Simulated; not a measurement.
# Nd2O3: which magnetic order is lowest, part 3 of 3

Aim: find out whether Nd2O3 carries moments, and which collinear order costs least.

Plane-wave spin-polarised DFT; first run at PBE with U = 6 eV on Nd f; each input names its own settings.

So far. Step 8 (Order 7, typed as antiferro +−): The run ends antiferromagnetic, with moments up to 2.87 μB. Step 9 (Run 8 (ferro ++)): The run ends ferromagnetic, with moments up to 2.87 μB.

In doubt: a part-filled 4f shell, where there is one, can sit in one of many states (step 10), so energies may not be the lowest and differences between runs may mislead; derivatives with an open 4f shell can jump between states (in some of the runs), which bears on exchange couplings and what follows from them.

### 10. Order 9, typed as antiferro q=(0,0,1/2) +−+−

Level of this step: PBE with U = 6 eV on Nd f; plane-wave spin-polarised DFT, collinear, default PAW files, self-consistent single point.

An open shell under U can end in several orbital states, so this order is run again from the occupation matrices of the lowest run so far.

Contents of input.yaml:

```yaml
crystal:
  lattice:
    - [3.8471623259, 0.0, 0.0]
    - [-1.923581163, 3.3317403067, 0.0]
    - [0.0, 0.0, 12.04083086]
  atoms:
    - { symbol: Nd, position: [0.66666667, 0.33333333, 0.37606997], spin: 3.0 }
    - { symbol: Nd, position: [0.66666667, 0.33333333, 0.87606997], spin: -3.0 }
    - { symbol: Nd, position: [0.33333333, 0.66666667, 0.12393003], spin: 3.0 }
    - { symbol: Nd, position: [0.33333333, 0.66666667, 0.62393003], spin: -3.0 }
    - { symbol: O, position: [0.66666667, 0.33333333, 0.17741858] }
    - { symbol: O, position: [0.66666667, 0.33333333, 0.67741858] }
    - { symbol: O, position: [0.33333333, 0.66666667, 0.32258142] }
    - { symbol: O, position: [0.33333333, 0.66666667, 0.82258142] }
    - { symbol: O, position: [0.0, 0.0, 0.0] }
    - { symbol: O, position: [0.0, 0.0, 0.5] }
magnetization:
  spin_polarized: true
kpoints:
  mp_grid: { grid: [8, 8, 3] }
hamiltonian:
  xc: pbe
  hubbard:
    occupation_matrices:
      a0_more:
        matrix:
          - [0.1234, 0.0, 0.0, 0.0, 0.0, -0.291, 0.0627]
          - [0.0, 0.6924, 0.0, -0.4516, 0.0095, 0.0, 0.0]
          - [0.0, 0.0, 0.6924, 0.0095, 0.4516, 0.0, 0.0]
          - [0.0, -0.4516, 0.0095, 0.315, 0.0, 0.0, 0.0]
          - [0.0, 0.0095, 0.4516, 0.0, 0.315, 0.0, 0.0]
          - [-0.291, 0.0, 0.0, 0.0, 0.0, 0.8374, -0.2106]
          - [0.0627, 0.0, 0.0, 0.0, 0.0, -0.2106, 0.0772]
      a0_less:
        matrix:
          - [0.0163, 0.0, 0.0, 0.0, 0.0, 0.0002, -0.0088]
          - [0.0, 0.0098, 0.0, 0.0005, 0.0007, 0.0, 0.0]
          - [0.0, 0.0, 0.0098, 0.0007, -0.0005, 0.0, 0.0]
          - [0.0, 0.0005, 0.0007, 0.0113, 0.0, 0.0, 0.0]
          - [0.0, 0.0007, -0.0005, 0.0, 0.0113, 0.0, 0.0]
          - [0.0002, 0.0, 0.0, 0.0, 0.0, 0.0103, 0.0002]
          - [-0.0088, 0.0, 0.0, 0.0, 0.0, 0.0002, 0.0181]
      a1_more:
        matrix:
          - [0.1234, 0.0, 0.0, 0.0, 0.0, 0.291, 0.0627]
          - [0.0, 0.6924, 0.0, 0.4516, 0.0095, 0.0, 0.0]
          - [0.0, 0.0, 0.6924, 0.0095, -0.4516, 0.0, 0.0]
          - [0.0, 0.4516, 0.0095, 0.315, 0.0, 0.0, 0.0]
          - [0.0, 0.0095, -0.4516, 0.0, 0.315, 0.0, 0.0]
          - [0.291, 0.0, 0.0, 0.0, 0.0, 0.8374, 0.2106]
          - [0.0627, 0.0, 0.0, 0.0, 0.0, 0.2106, 0.0772]
      a1_less:
        matrix:
          - [0.0163, 0.0, 0.0, 0.0, 0.0, -0.0002, -0.0088]
          - [0.0, 0.0098, 0.0, -0.0005, 0.0007, 0.0, 0.0]
          - [0.0, 0.0, 0.0098, 0.0007, 0.0005, 0.0, 0.0]
          - [0.0, -0.0005, 0.0007, 0.0113, 0.0, 0.0, 0.0]
          - [0.0, 0.0007, 0.0005, 0.0, 0.0113, 0.0, 0.0]
          - [-0.0002, 0.0, 0.0, 0.0, 0.0, 0.0103, -0.0002]
          - [-0.0088, 0.0, 0.0, 0.0, 0.0, -0.0002, 0.0181]
    sites:
      - { site: 0, l: f, u_eff: 6.0, starting_ns: [{ spin: up, occupation_matrix: a0_more }, { spin: down, occupation_matrix: a0_less }] }
      - { site: 1, l: f, u_eff: 6.0, starting_ns: [{ spin: up, occupation_matrix: a0_less }, { spin: down, occupation_matrix: a0_more }] }
      - { site: 2, l: f, u_eff: 6.0, starting_ns: [{ spin: up, occupation_matrix: a1_more }, { spin: down, occupation_matrix: a1_less }] }
      - { site: 3, l: f, u_eff: 6.0, starting_ns: [{ spin: up, occupation_matrix: a1_less }, { spin: down, occupation_matrix: a1_more }] }
scf:
  occupations: { method: fermi_dirac, width: 0.1 }
  lower_state_search: "off"
checkpoint:
  write: ground.run
  compress: false
  write_wavefunctions: false
  write_every: 100000
```

Launch:

```bash
$ dft run input.yaml --threads 4 --pin off --max-ram 8192MiB --backend cpu --events-out ev --progress --plain --runs-dir out
```

Numbers of over 12 decimals in the logs are rounded to 6 here.

What it wrote:

```text
[...]
Crystal: 10 atoms, lattice volume = 154.336 Å³
Basis set: ecut = 420 eV, 2993 PW (Γ)
Bands: 63, of which v1, the nominal top of the filled ones, is band 46 counted from 1 (45 counted from 0)
Symmetry: 6 space group operations
k-points: 25 of 192 (time reversal used)
[...]
Starting moments: Σ|m| = 12 μB on 4 of 10 sites
[...]
k-point 1 ↑: bands = [... 42 lower, 10.5719, 10.6513, 10.6564, 10.6776, 15.0792, 15.1326, 15.2167, 15.2369, ... 27 higher]
  k-point 2 ↑: bands = [... 42 lower, 10.5116, 10.5733, 10.6928, 10.7538, 15.0647, 15.1462, 15.1927, 15.2444, ... 27 higher]
  k-point 24 ↓: bands = [... 42 lower, 10.2665, 10.4931, 10.5413, 10.6536, 14.7817, 15.0983, 15.1976, 15.2509, ... 27 higher]
Occupation matrices written to <dir>
[key lines of the parts left out:]
SCF converged after 17 iterations (15 of them on 63 bands)
Magnetization: 0.0000 μB (46.0000 up, 46.0000 down)
Free energy (F): -32743.268353 eV
Fermi energy:    12.792806 eV
```

The job ended after 45 s (4 threads of Arm Neoverse V1, shared host; peak memory 0.91 GiB).

The run ends antiferromagnetic, with moments up to 2.87 μB, 0.204 meV an atom above the first run in free energy.

It ends on the same state as the earlier run of this order.

### 11. The states side by side

Lowest of the starts tried; no proof of the ground state. Ranking, by row:

| typed order | final state | order kept | energy over the lowest (meV an atom) | energy (meV a magnetic atom) | largest moment (μB) | net moment (μB a cell) | atoms |
| --- | --- | --- | --- | --- | --- | --- | --- |
| antiferro q=(0,0,1/2) +--+ | antiferromagnetic | yes | 0 | 0 | 2.867 | 0 | 10 |
| antiferro +- | antiferromagnetic | yes | 0.208 | 0.52 | 2.867 | 0 | 5 |
| ferro ++ | ferromagnetic | yes | 0.226 | 0.566 | 2.867 | 6 | 5 |
| antiferro q=(0,1/2,0) +-+- | antiferromagnetic | yes | 0.307 | 0.768 | 2.867 | 0 | 10 |
| antiferro q=(0,1/2,0) +--+ | antiferromagnetic | yes | 0.368 | 0.921 | 2.866 | 0 | 10 |
| antiferro q=(0,0,1/2) +-+- | antiferromagnetic | yes | 0.431 | 1.077 | 2.866 | 0 | 10 |

### 12. Do the couplings give these energies?

Couplings from a run on the lowest state (constrained moments), the nearest shells, then any above a tenth of the largest J:

| pair | distance (Å) | mean J (meV) | range within the shell (meV) |
| --- | --- | --- | --- |
| Nd–Nd | 3.72 | 0.124 | 0 |
| Nd–Nd | 3.76 | -0.113 | 0 |
| Nd–Nd | 3.85 | 0.0652 | 0 |
| Nd–Nd | 5.35 | -0.0122 | 0 |
| Nd–Nd | 5.38 | -0.00250 | 0 |
| Nd–Nd | 6.02 | -5.5e-5 | 0 |
| Nd–Nd | 6.59 | 2.6e-4 | 0 |
| Nd–Nd | 6.61 | 6.9e-4 | 0 |

With E = −Σ J e·e over ordered pairs, summed pair by pair out to 9.39 Å, the orders cost (meV a magnetic atom):

| typed order | self-consistent | from the couplings |
| --- | --- | --- |
| antiferro q=(0,0,1/2) +--+ | 0.0 | 0.0 |
| antiferro +- | 0.5 | 0.7 |
| ferro ++ | 0.6 | 0.7 |
| antiferro q=(0,1/2,0) +-+- | 0.8 | 1.1 |
| antiferro q=(0,1/2,0) +--+ | 0.9 | 1.3 |
| antiferro q=(0,0,1/2) +-+- | 1.1 | 1.4 |

### 13. Outcome

```
lowest state found                : antiferromagnetic (typed antiferro q=(0,0,1/2) +−−+)
largest site moment in that state : 2.87 μB
net moment a cell in that state   : 0 μB
next state                        : antiferromagnetic, 0.520 meV a magnetic atom higher
```

**Reading.** Of the runs that finished, the antiferromagnetic state from the start «antiferro q=(0,0,1/2) +−−+» lies lowest, with moments up to 2.87 μB, 0.52 meV a magnetic atom below the next, another antiferromagnetic state. The two lowest states lie so close that the mesh, the functional or spin–orbit coupling could swap them. The moments on Nd change by no more than 1 % between the orders, so they keep their size. The couplings rank the orders as the self-consistent runs do; the largest miss is 0.375 meV, on an order at 0.768 meV.

Caveats: Only 6 distinct collinear end states were compared; further patterns, canted and longer-period orders are not in the ranking. Computed site moments are spin alone, inside a sphere; measured ones hold the orbital part as well. The cell is a computed entry of a database, at its computed volume; whether it is the phase that this substance takes at low temperature was not checked, so the results belong to this structure alone. The program's own search for lower states was off in the run that this rests on. Open f shells have many stationary orbital fillings and no spin–orbit coupling acts here, so the state need not be the lowest and spin-only moments miss the orbital part.

Calculation against experiment:

| quantity | measured | PBE with U = 6 eV on Nd f |
| --- | --- | --- |
| moment (Nd) (μB) | 1.87 | 2.87 (+53.3 %) |

Measured values from arxiv:2008.02298 (2020).

**Verdict.** The moment is off by +53.3 %. No cell relaxation is part of this session.

[Logs and program files are shortened in this print: banners, set-up blocks, solver, clock and traceback lines can be left out without a mark of their own.]

[Logs are printed without paths, hosts, clocks, repeated set-up lines and the standing remarks that a program may print on its own settings, such as how far it seeks lower states.]

[Hosts, paths, dates, database ids (printed as entryN), source tags and the programs' standing remarks are cut or masked in the printed files.]

[Where a cell is said to come from a database of computed structures, the database is the Materials Project.]
